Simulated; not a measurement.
# Angle-resolved view of bilayer ScCl3, part 4 of 4

How far below the vacuum do the levels of bilayer ScCl3 lie, and where along the normal do they sit?

DFT, PBEsol, plane-wave PAW, default files, scalar-relativistic (the session's first sound run).

So far, ionisation potential, upper face (eV): step 3 (relaxing the atoms, PBEsol) 8.14; step 4 (layer-resolved bands, DOS and potential, PBEsol) 8.11; step 5 (with r²SCAN, r2SCAN) 8.52.

## Step 6: Maps in the surface zone

This step: DFT, PBEsol, plane-wave PAW, default files, scalar-relativistic.

Analysers record intensity over the zone at fixed energy, so the same weights are taken on a square grid of wave vectors.

input.yaml reads:

```yaml
crystal:
  lattice:
    - [6.3840000001, 0.0, 0.0]
    - [-3.1920000001, 5.5287061779, 0.0]
    - [0.0, 0.0, 23.8425866667]
  atoms:
    - { symbol: Cl, position: [0.6967982701, 0.6668401971, 0.6794445057] }
    - { symbol: Cl, position: [-0.029958073, 0.3032017299, 0.6794445057] }
    - { symbol: Cl, position: [0.3331598029, 1.029958073, 0.6794445057] }
    - { symbol: Sc, position: [0.0, 0.0, 0.620466905] }
    - { symbol: Sc, position: [0.6666666667, 0.3333333333, 0.6205451024] }
    - { symbol: Cl, position: [-0.0285418908, 0.6662866365, 0.5619560241] }
    - { symbol: Cl, position: [0.6948285273, 1.0285418908, 0.5619560241] }
    - { symbol: Cl, position: [0.3337133635, 0.3051714727, 0.5619560241] }
    - { symbol: Cl, position: [1.0285418908, 0.3337133635, 0.4380439759] }
    - { symbol: Cl, position: [0.3051714727, -0.0285418908, 0.4380439759] }
    - { symbol: Cl, position: [0.6662866365, 0.6948285273, 0.4380439759] }
    - { symbol: Sc, position: [0.3333333333, 0.6666666667, 0.3794548976] }
    - { symbol: Sc, position: [0.0, 0.0, 0.379533095] }
    - { symbol: Cl, position: [0.3032017299, 0.3331598029, 0.3205554943] }
    - { symbol: Cl, position: [1.029958073, 0.6967982701, 0.3205554943] }
    - { symbol: Cl, position: [0.6668401971, -0.029958073, 0.3205554943] }
kpoints:
  mp_grid: { grid: [6, 6, 1] }
scf:
  occupations: { method: fermi_dirac, width: 0.02 }
  n_extra_bands: 22
hamiltonian:
  xc: pbesol
  pseudopotentials: { kind: paw }
output:
  forces: true
  write_potential: true
  volumetric_format: []
  eigenstates:
    kpoints:
      - [0.2836882, -0.2621883, 0.0]
      - [0.3732271, -0.3069578, 0.0]
      - [0.4627661, -0.3517273, 0.0]
      - [-0.4476949, -0.3964968, 0.0]
      - [-0.3581559, -0.4412663, 0.0]
      - [-0.2686169, -0.4860358, 0.0]
      # [... 137 more points ...]
      - [-0.089539, 0.0447695, 0.0]
      - [0.0, 0.0, 0.0]
    e_range: [-3.0, 1.5]
    unfold:
      supercell_matrix: [[1, 0, 0], [0, 1, 0], [0, 0, 1]]
      layers:
        axis: 3
        edges: [0.152788, 0.408788, 0.411805, 0.588195, 0.591249, 0.84721]
```

On the command line:

```console
$ dft run input.yaml --threads 8 --pin off --max-ram 20480MiB --backend cpu --events-out ev --progress --plain --runs-dir out
```

Numbers of over 12 decimals in the logs are rounded to 6 here.

The program printed:

```text
[...]
Crystal: 16 atoms, lattice volume = 841.530 Å³
Basis set: ecut = 420 eV, 16507 PW (Γ), exchange–correlation on 90×90×320 points (8 copies of the dense FFT grid, shifted against one another)
Bands: 86, of which v1, the nominal top of the filled ones, is band 64 counted from 1 (63 counted from 0)
Symmetry: 6 space group operations
[...]
k-points: 8 of 36
[...]
SCF iter   1: F=—  HF=-21209.291411 eV  |F-HF|=—  |Δ(HF+E_count)|=         —  Δρ=2.97e-3  dr2=1.40e-1  ethr=1.77e-3  ⟨swp⟩=7.0  Hψ=2930  notcnv=0  defer=6
[...]
SCF iter   8: F=-21209.260845 eV  HF=-21209.260845 eV  |F-HF|=2.71e-9  |Δ(HF+E_count)|=   1.03e-9  Δρ=8.62e-7  dr2=1.00e-8  ethr=7.81e-11  ⟨swp⟩=20.9  Hψ=5234  notcnv=0
SCF 1 converged in 8 iterations: F = -21209.260845 eV  dr2 = 1.00e-8
[...]
SCF converged after 8 iterations
Free energy (F): -21209.260845 eV
[...]
Internal energy: -21209.260845 eV  (E = F + TS)
E sigma→0 (E₀):  -21209.260845 eV
Fermi energy:    -1.358427 eV
[...]
--- Forces (eV/Å), atoms counted from 1 ---
  atom   1  Cl     0.00729214     0.00007801     0.03166470
  atom   2  Cl    -0.00357851    -0.00635419     0.03166470
  atom   3  Cl    -0.00371363     0.00627618     0.03166470
  atom   4  Sc    -0.00000000    -0.00000000     0.04519868
  atom   5  Sc    -0.00000000     0.00000000     0.04955424
  atom   6  Cl    -0.00186109     0.00118158     0.00881681
  atom   7  Cl     0.00195382     0.00102096     0.00881681
  atom   8  Cl    -0.00009273    -0.00220254     0.00881681
  atom   9  Cl     0.00186109    -0.00118158    -0.00881681
  atom  10  Cl    -0.00195382    -0.00102096    -0.00881681
  atom  11  Cl     0.00009273     0.00220254    -0.00881681
  atom  12  Sc     0.00000000    -0.00000000    -0.04955424
  atom  13  Sc     0.00000000     0.00000000    -0.04519868
  atom  14  Cl    -0.00729214    -0.00007801    -0.03166470
  atom  15  Cl     0.00357851     0.00635419    -0.03166470
  atom  16  Cl     0.00371363    -0.00627618    -0.03166470
  max |Σ_I F_I| component: 6.94e-18 eV/Å
--- Band table (eV; the first three rows and the last of 8) ---
  k-point 0: bands = [... 60 lower, -3.3672, -3.3672, -3.3301, -3.3301, 0.9126, 0.9126, 0.9140, 0.9253, ... 18 higher]
  k-point 1: bands = [... 60 lower, -3.4861, -3.4172, -3.3685, -3.2908, 0.7834, 0.7875, 0.8290, 0.8775, ... 18 higher]
  k-point 2: bands = [... 60 lower, -3.4678, -3.4025, -3.3768, -3.3148, 0.6613, 0.6688, 0.6915, 0.7167, ... 18 higher]
  k-point 7: bands = [... 60 lower, -3.5228, -3.4549, -3.4549, -3.4266, 0.5748, 0.5990, 0.5990, 0.6238, ... 18 higher]
```

It took 62 s on 8 threads of AMD EPYC 7B13 (Zen 3), shared host; peak memory 6.8 GiB; 8 min of CPU time.

This step gave:

```yaml
free_energy: -21209.2608 eV
fermi_energy: -1.358 eV
gap_on_the_k_mesh: 3.866 eV
ionisation_potential_upper_face: 8.113 eV
upper_vacuum_level_less_the_lowest_empty_level_kohn_sham_affinity: 4.248 eV
ionisation_potential_lower_face: 8.113 eV
```

A(k, E = -0.30 eV), top over kx and ky. Zero: valence-band maximum; centre [0, 0, 0]; axes [1, 0, 0], [0, 1, 0].

Ten even steps from '_' (3.07 eV⁻¹) to '@' (3.84 eV⁻¹):
```
....::==##@@##..__::##@@##++::....
**##%%%%%%%%**..__..**%%%%%%%%##**
**##%%@@%%%%**..__..**%%%%@@%%##**
::..--++##@@##::__..**@@##++--....
____....--##@@--__::@@##--....__..
==......__--%%**==**%%--......::==
%%==::..__..**%%%%%%**..__..::++%%
@@%%##++--==%%**--**%%==--++**%%@@
%%%%@@@@@@%%%%--..--%%%%@@@@@@%%%%
@@%%**++--==%%**--**%%==--++##%%@@
%%++::..__..**%%%%%%**..__..::==%%
==::......--%%**==**%%--__......==
..__....--##@@::__--@@##--....____
....--++##@@**..__::##@@##++--..::
**##%%@@%%%%**..__..**%%%%@@%%##**
**##%%%%%%%%**..__..**%%%%%%%%##**
....::++##@@##::__..##@@##==::....
```
Columns: kx (Å⁻¹) from -0.705 to 0.705; rows upwards: ky (Å⁻¹) from -0.705 to 0.705.

Levels are drawn here with a half width of 0.2 eV, so heights of A(k,E) don't compare between steps with other widths.

In the map at -0.30 eV the intensity peaks 0.44 Å⁻¹ from the map's centre (the map runs past the first zone), and 100 % of the points pass 30 % of that peak; the grid step of 0.09 Å⁻¹ is coarse against sharp contours.

## Step 7: Outcome

* ionisation potential: 8.11 eV
* electron affinity (Kohn–Sham): 4.25 eV

What this shows: The valence top of bilayer ScCl3 lies 8.11 eV below the vacuum and the lowest empty level 4.25 eV. The scalar-relativistic gap is 0.78 eV wider than in the crystal as given, the usual direction, since the bands that disperse along the stacking narrow in few sheets; relaxation of the sheet may add to it. At 21.2 eV the valence spectrum has its highest listed peaks within 10.8 eV at 0.3 eV (Cl 3p) and 1.9 eV (Cl 3p). At 1486.7 eV the valence spectrum has its highest listed peaks within 13 eV at 0.3 eV (Cl 3p), 1.9 eV (Cl 3p) and 12.8 eV (Cl 3s). The shell named is the one with most of the intensity, cross sections included, not always the one with most states there. In the main run, from 1486.7 eV towards hard X-rays the Cl 3s share grows by 37 points, as its cross section falls more slowly with photon energy than those of the shells it gains on. With r²SCAN, the ionisation potential moves from 8.11 to 8.52 eV. The in-plane lattice is the parent's, not this functional's own, and band edges are sensitive to such strain. The affinity uses the Kohn–Sham gap, which is too small, so the true affinity is lower and the true ionisation potential usually higher.

[Logs are printed without paths, hosts, clocks, repeated set-up lines and the standing remarks that a program may print on its own settings, such as how far it seeks lower states.]

[Hosts, paths, dates, database ids (printed as entryN), source tags and the programs' standing remarks are cut or masked in the printed files.]

[Maps of the electrostatic potential energy from the program leave out the sawtooth potential of an applied field or a dipole correction, so their vacuum need not be flat; work functions include it.]
